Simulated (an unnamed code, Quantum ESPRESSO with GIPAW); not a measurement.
# Assigning the 19F lines of Rb3SiF7

The values are calculated: DFT, PBEsol, plane-wave PAW (pslibrary 1.0.0 recipes), scalar-relativistic, GIPAW shieldings (Quantum ESPRESSO with GIPAW, a patched development version). Shieldings are without the macroscopic shape term, which is common to all sites.

```
CELL_PARAMETERS angstrom
7.95900 0.00000 0.00000
0.00000 7.95900 0.00000
0.00000 0.00000 5.82300
ATOMIC_POSITIONS crystal
Rb 0.80553 0.69447 0.50000
Rb 0.69447 0.19447 0.50000
Rb 0.19447 0.30553 0.50000
Rb 0.30553 0.80553 0.50000
Rb 0.50000 0.50000 0.00000
Rb 0.00000 0.00000 0.00000
Si 0.50000 0.00000 0.00000
Si 0.00000 0.50000 0.00000
F 0.50000 0.50000 0.50000
F 0.00000 0.00000 0.50000
F 0.84853 0.65147 0.00000
F 0.65147 0.15147 0.00000
F 0.15147 0.34853 0.00000
F 0.34853 0.84853 0.00000
F 0.10658 0.60658 0.79092
F 0.39342 0.10658 0.79092
F 0.89342 0.39342 0.79092
F 0.60658 0.89342 0.79092
F 0.60658 0.89342 0.20908
F 0.89342 0.39342 0.20908
F 0.39342 0.10658 0.20908
F 0.10658 0.60658 0.20908
```

The cell is an entry of the Crystallography Open Database; it need not be the form that is stable at ambient conditions. The coordinates shown are those after relaxation (atoms relaxed).

The F sites:

| site | atom no. | atoms in cell | site symmetry | surroundings | bonds (Å) |
| --- | --- | --- | --- | --- | --- |
| F(1) | 9 | 2 | 4/m | bound to Rb6 | 2.88 to 2.91 |
| F(2) | 11 | 4 | m2m | bound to SiRb4 | 1.70 to 3.02 |
| F(3) | 15 | 8 | m | bound to SiRb3 | 1.71 to 3.02 |

The lines to be assigned:

```
line  σ_iso (ppm)  relative area  span (ppm)  skew
   A        263.2              4       106.7  0.91
   B        257.8              2        71.1  0.98
   C        240.3              1         5.1  1.00
```

Simulated spectrum: 19F MAS at 30 kHz, 9.4 T (376.7 MHz), lines broadened by 2 ppm; the axis counts ppm from the isotropic position of the most shielded site, as −Δσ; rigid lattice, with dipolar and J couplings left out. Lines over 1.5 % of the strongest (ppm: area): 79.6: 0.06, 22.9: 0.28, 5.4: 0.53, 0.0: 1.00, -79.6: 0.05.

**Question.** Which site gives which line?

By the calculation: A is F(3) (bound to SiRb3); B is F(2) (bound to SiRb4); C is F(1) (bound to Rb6). The areas settle A, B and C, whose multiplicities are unique. F(1) lies on an axis of order three or more, which demands an axial or isotropic tensor.

Measured cost of this study's runs, whether or not they are used above (PBEsol, Rb3SiF7, 22 atoms), on shared hosts:

| program | run | k-mesh | cutoff | hardware | runs | wall time |
| --- | --- | --- | --- | --- | --- | --- |
| unnamed code | SCF and fields at the nuclei | 2×2×3 | 420 eV | 4 threads of Arm Neoverse V1 | 1 | 6.9 s |

Each time is that of one step. Some steps read the files of earlier runs, which need not all be listed here.

[Banner, clock, file and message-heading lines were taken out of the pw.x and gipaw.x logs.]

[Logs are printed without paths, hosts, clocks, repeated set-up lines and the standing remarks that a program may print on its own settings, such as how far it seeks lower states.]

[Hosts, paths, dates, database ids (printed as entryN), source tags and the programs' standing remarks are cut or masked in the printed files.]

[This study's Quantum ESPRESSO runs used a patched development version (8.0dev).]
